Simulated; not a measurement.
# GeS (Pnma): a band-gap study from PBE to G0W0 at the band limit, part 3 of 3

Wanted: the gap of GeS (Pnma) by functionals, hybrids and G0W0, carried to the basis limit, with what remains uncertain.

Density functionals, hybrids, G0W0, plane waves, PAW. Known limits of the many-body steps: not at the basis limit; no spin-orbit coupling; coarse k mesh.

So far. Step 11 (G0W0, 2×4×4 mesh, 1055 empty bands, screening to 200 eV): Against the run with 2×4×4 mesh, 490 empty bands, screening to 120 eV, the gap moves by +0.07 eV. Step 12 (G0W0@HSE06, 2×4×4 mesh, 1055 empty bands, screening to …): Against the run with 2×4×4 mesh, 1055 empty bands, screening to 200 eV on PBE, the gap moves by +0.26 eV, while the start moved by +0.58 eV.

In doubt: masses and optical values from hybrid runs of this build are listed as unsure (steps 12, 15), which bears on the screening that GW takes from such a start.

### Step 13. G0W0@PBE, 2×4×4 mesh, 1055 empty bands, screening to 200 eV, plasmon pole

A plasmon pole stands in for the full frequency dependence of the screening; this run shows what that costs in accuracy.

This step: G0W0 on PBE, plane waves, PAW.

input.yaml reads:

```yaml
crystal:
  lattice:
    - [10.481, 0.0, 0.0]
    - [0.0, 3.646, 0.0]
    - [0.0, 0.0, 4.299]
  atoms:
    - { symbol: Ge, position: [0.1221, 0.25, 0.1277] }
    - { symbol: Ge, position: [0.3779, 0.75, 0.6277] }
    - { symbol: Ge, position: [0.6221, 0.25, 0.3723] }
    - { symbol: Ge, position: [0.8779, 0.75, 0.8723] }
    - { symbol: S, position: [0.8495, 0.25, 0.5023] }
    - { symbol: S, position: [0.6505, 0.75, 0.0023] }
    - { symbol: S, position: [0.3495, 0.25, 0.9977] }
    - { symbol: S, position: [0.1505, 0.75, 0.4977] }
kpoints:
  mp_grid: { grid: [2, 4, 4] }
hamiltonian:
  xc: pbe
scf:
  occupations: { method: fixed }
gw:
  n_empty_bands: 1055
  ecut_chi: 200.0
  qp_bands: [v2, c2]
  qp_kpoints: band_edges
  screening: { model: godby_needs }
```

Run with:

```sh
> dft run input.yaml --threads 2 --pin off --max-ram 92160MiB --backend cuda --events-out ev --progress --plain --runs-dir out --devices 1 --max-vram 13GiB  # rebuilt from the run's record
```

Numbers of over 12 decimals in the logs are rounded to 6 here.

Output:

```text
GPUs: using 1 of 1 available (devices: 1).
[...]
GPU FFT provider: cuFFT
GPU libraries: cuBLAS 13.8.2, cuFFT 12.4.0, cuSOLVER 12.3.4
Crystal: 8 atoms, lattice volume = 164.281 Å³
Basis set: ecut = 420 eV, 3225 PW (Γ)
Bands: 48, of which v1, the nominal top of the filled ones, is band 40 counted from 1 (39 counted from 0)
Symmetry: 8 space group operations
[...]
k-points: 18 of 32
[...]
1    42      9.4677    -9.1418    -4.0372   -13.1848  0.7920     9.4736     9.4736  root
[...]
15    39      6.0847   -15.8776     1.3297   -13.9329  0.7733     5.4678     5.4697  root
    15    40      6.0847   -15.8776     1.3297   -13.9329  0.7733     5.4678     5.4697  root
    15    41      9.4021    -9.1269    -3.9080   -13.0221  0.7886     9.3893     9.3892  root
    15    42      9.4021    -9.1269    -3.9080   -13.0221  0.7886     9.3893     9.3892  root
[key lines of the parts left out:]
SCF converged after 6 iterations
Free energy (F): -20790.260888 eV
Fermi energy:    7.566036 eV
```

Run time: 87 s. Hardware: 1 × NVIDIA H100 80GB HBM3 (shared by 6 runs) with 2 threads of AMD EPYC 7R13 (Zen 3), shared host; peak memory 5.9 GiB; 2.4 min of CPU time.

This step gave:

```
bands summed                                 : 1095
plasmon-pole fit frequency                   : 25.91 eV
RPA ε∞ on this mesh (eigenvalues)            : 11.05, 11.57, 16.02
plane waves in the screening matrix          : 1057
G0W0 gap on the mesh                         : 1.569 eV
k of the valence top                         : 0, 0, 0
k of the conduction bottom                   : 0, 0, 0
starting gap on the mesh                     : 1.127 eV
least direct G0W0 gap on the computed points : 1.569 eV
```

Against the run with 2×4×4 mesh, 1055 empty bands, screening to 200 eV, the gap moves by −0.03 eV.

### Step 14. G0W0@PBE, 2×4×4 mesh, 1563 empty bands, screening to 260 eV, hard PAW files

Other atomic data (hard PAW) test the pseudisation: the cutoff goes from 420 to 820 eV, with the same valence electrons. Bands and screening cutoff change too, so the step is no clean test of the files.

input.yaml: that of step 13 with these lines changed.

```diff
@@ -18,2 +18,3 @@
   xc: pbe
+  pseudopotentials: { kind: paw, source: dft }
 scf:
@@ -21,6 +22,6 @@
 gw:
-  n_empty_bands: 1055
-  ecut_chi: 200.0
+  n_empty_bands: 1563
+  ecut_chi: 260.0
   qp_bands: [v2, c2]
   qp_kpoints: band_edges
-  screening: { model: godby_needs }
+  screening: { model: contour_deformation }
```

Output:

```text
GPUs: using 1 of 1 available (devices: 1).
[...]
GPU FFT provider: cuFFT
GPU libraries: cuBLAS 13.8.2, cuFFT 12.4.0, cuSOLVER 12.3.4
Crystal: 8 atoms, lattice volume = 164.281 Å³
Basis set: ecut = 820 eV, 8781 PW (Γ)
Bands: 48, of which v1, the nominal top of the filled ones, is band 40 counted from 1 (39 counted from 0)
Symmetry: 8 space group operations
[...]
k-points: 18 of 32
[...]
1    42     10.2331    -9.1506    -4.0974   -13.1918  0.7715    10.1770    10.1769  root
[...]
15    39      6.8495   -15.8783     1.2983   -13.9334  0.7417     6.1938     6.2029  root
    15    40      6.8495   -15.8783     1.2983   -13.9334  0.7417     6.1938     6.2029  root
    15    41     10.1675    -9.1340    -3.9663   -13.0282  0.7678    10.0955    10.0954  root
    15    42     10.1675    -9.1340    -3.9663   -13.0282  0.7678    10.0955    10.0954  root
[key lines of the parts left out:]
SCF converged after 8 iterations
Free energy (F): -20806.969296 eV
Fermi energy:    8.331021 eV
```

Run time: 3.4 min. Hardware: 1 × NVIDIA H100 80GB HBM3 (shared by 6 runs) with 2 threads; peak memory 12 GiB.

This step gave:

```yaml
bands_summed: 1603
rpa_eps_infinity_on_this_mesh_eigenvalues: 11.05, 11.58, 16.02
plane_waves_in_the_screening_matrix: 1573
g0w0_gap_on_the_mesh: 1.612 eV
k_of_the_valence_top: 0, 0, 0
k_of_the_conduction_bottom: 0, 0, 0
starting_gap_on_the_mesh: 1.127 eV
least_direct_g0w0_gap_on_the_computed_points: 1.612 eV
```

Against the run with 2×4×4 mesh, 1055 empty bands, screening to 200 eV, the gap moves by +0.013 eV.

### Step 15. G0W0@PBE0, 2×4×4 mesh, 1055 empty bands, screening to 200 eV

This step: G0W0 on PBE0, plane waves, PAW.

input.yaml: that of step 14 with these lines changed.

```diff
@@ -17,4 +17,3 @@
 hamiltonian:
-  xc: pbe
-  pseudopotentials: { kind: paw, source: dft }
+  xc: pbe0
 scf:
@@ -22,4 +21,4 @@
 gw:
-  n_empty_bands: 1563
-  ecut_chi: 260.0
+  n_empty_bands: 1055
+  ecut_chi: 200.0
   qp_bands: [v2, c2]
```

Output:

```text
GPUs: using 1 of 1 available (devices: 1).
[...]
GPU FFT provider: cuFFT
GPU libraries: cuBLAS 13.8.2, cuFFT 12.4.0, cuSOLVER 12.3.4
Crystal: 8 atoms, lattice volume = 164.281 Å³
Basis set: ecut = 420 eV, 3225 PW (Γ)
Bands: 48, of which v1, the nominal top of the filled ones, is band 40 counted from 1 (39 counted from 0)
Symmetry: 8 space group operations
[...]
k-points: 18 of 32
[...]
1    41      9.6981    -8.1331    -3.7439   -11.4907  0.8096     9.3129     9.3117  root
     1    42     10.1025    -8.8455    -3.9337   -12.3934  0.8089     9.7180     9.7167  root
[...]
15    39      5.2529   -15.9176     1.1506   -14.7120  0.7872     5.1979     5.1979  root
    15    40      5.2529   -15.9176     1.1506   -14.7120  0.7872     5.1979     5.1979  root
    15    41     10.0052    -8.7032    -3.7885   -12.0960  0.8067     9.6107     9.6094  root
    15    42     10.0052    -8.7032    -3.7885   -12.0960  0.8067     9.6107     9.6094  root
[key lines of the parts left out:]
Free energy (F): -20796.128411 eV
Fermi energy:    6.863906 eV
```

Run time: 4.6 min. Hardware: 1 × NVIDIA H100 80GB HBM3 (shared by 6 runs) with 2 threads; peak memory 5.5 GiB; 5.9 min of CPU time.

Numbers from this step:

```
bands summed                                 : 1095
RPA ε∞ on this mesh (eigenvalues)            : 7.583, 7.963, 9.205
plane waves in the screening matrix          : 1057
G0W0 gap on the mesh                         : 2.022 eV
k of the valence top                         : 0, 0, 0
k of the conduction bottom                   : 0, 0, 0
starting gap on the mesh                     : 2.384 eV
least direct G0W0 gap on the computed points : 2.022 eV
```

Against the run with 2×4×4 mesh, 1055 empty bands, screening to 200 eV on HSE06, the gap moves by +0.16 eV, while the start moved by +0.67 eV.

### Step 16. The ladder

Times are wall times on 1 × NVIDIA H100 80GB HBM3 (shared by 6 runs) with 2 threads of AMD EPYC 7R13 (Zen 3), shared host, good to a factor of about two. G0W0 rows are gaps on the mesh, lowered by the amount that the mesh misses the start's edges, a rough step that assumes the same correction there.

| level | gap (eV) | least direct gap (eV) | time |
| --- | --- | --- | --- |
| PBE | 1.12 | 1.13 | 7.4 s |
| LDA | 1.04 | 1.04 | 3.8 s |
| PBEsol | 1.05 | 1.05 | 6.6 s |
| PBE+SOC | 1.12 | 1.12 | 8.3 s |
| HSE06 | 1.67 | 1.71 | 29 s |
| PBE0 | 2.30 | 2.38 | 36 s |
| G0W0@PBE (173 empty bands) | 1.42 | - | 14 s |
| G0W0@PBE (490 empty bands) | 1.52 | - | 30 s |
| G0W0@PBE (1055 empty bands) | 1.60 | - | 69 s |
| G0W0@HSE06 (1055 empty bands) | 1.82 | - | 4.4 min |
| G0W0@PBE (1055 empty bands, plasmon pole) | 1.57 | - | 87 s |
| G0W0@PBE (1563 empty bands, hard PAW) | 1.61 | - | 3.4 min |
| G0W0@PBE0 (1055 empty bands) | 1.94 | - | 4.6 min |

### Step 17. Adding up the best estimate

| term | eV | running total (eV) |
| --- | --- | --- |
| G0W0 on the mesh, top rung | 1.600 | 1.600 |
| to the limit, by a line in one over the bands through the two top rungs | +0.067 | 1.667 |
| spin-orbit change, from PBE | −0.005 | 1.662 |

Changes that are not added in, each against a run with equal bands and cutoff:

| change | eV |
| --- | --- |
| start HSE06 | +0.26 |
| plasmon pole in place of full frequency | −0.03 |
| start PBE0 | +0.42 |

### Step 18. Outcome

- PBE gap: 1.12 eV, indirect (only 4 meV under the direct gap)
- HSE06: 1.67 eV
- PBE0: 2.30 eV
- G0W0, top rung on the mesh: 1.60 eV
- best estimate, G0W0@PBE with spin-orbit change: 1.66 eV
- GW settings of the top rung: 2×4×4 mesh, 1055 empty bands, screening to 200 eV
- known limits: one-shot GW, static lattice; one k mesh, untested; coarse k mesh

In words: The best estimate for G0W0@PBE is 1.66 eV, indirect (only 3 meV under the direct gap) by PBE+SOC, against 1.12 eV at the start (both with spin-orbit coupling). The pair of rungs below gives a limit −0.06 eV away. On hard PAW files with 1603 bands the gap on the mesh is 1.61 eV, against a limit of 1.67 eV on default PAW files; that run is itself short of its own limit, so the pair doesn't isolate the files. Of the changes left open the largest, +0.42 eV, comes from starting at PBE0. Among the functionals HSE06 comes nearest: +0.003 eV from the estimate. That ranking leans on the start chosen for G0W0. The RPA ε∞ on the GW mesh averages 12.9 against 13.2 from perturbation theory, which takes a denser mesh of its own and holds the xc response as well. All runs took 18 min, 86 % of it in G0W0. Against experiment, by the best estimate: the direct gap of 1.66 eV lies −0.12 eV from the measured 1.78 eV (exciton, 5 K, 2021); the direct gap of 1.66 eV lies −0.12 eV from the measured 1.778 eV (exciton, 0 K, encapsulated, 2023). An exciton line or allowed optical edge lies below the quasiparticle gap by the binding energy; a forbidden edge can push the onset above it. The calculation has static nuclei and no excitons; a measured gap holds zero-point and thermal motion, which mostly lowers it. The 2×4×4 mesh is coarse for this cell (its supercell is 15 Å along the shortest edge). The RPA ε∞ on it, from the PBE start, is 11.05, 11.57 and 16.02; such meshes misread the long-range screening, most where the gap is narrow.

[Paths, hosts, dates, memory and timing lines, banners, echoed tables and standing remarks are left out of the program output.]

[Logs are printed without paths, hosts, clocks, repeated set-up lines and the standing remarks that a program may print on its own settings, such as how far it seeks lower states.]

[Runs of the session that timed out or met a known fault of the program may be left out.]

[Cells called generated may have been cut or substituted from an entry of the Crystallography Open Database or the Materials Project.]

[Hosts, paths, dates, database ids (printed as entryN), source tags and the programs' standing remarks are cut or masked in the printed files.]

[A measured exciton line marks the direct gap, and lies below it by the binding energy; an indirect gap isn't to be set against it.]
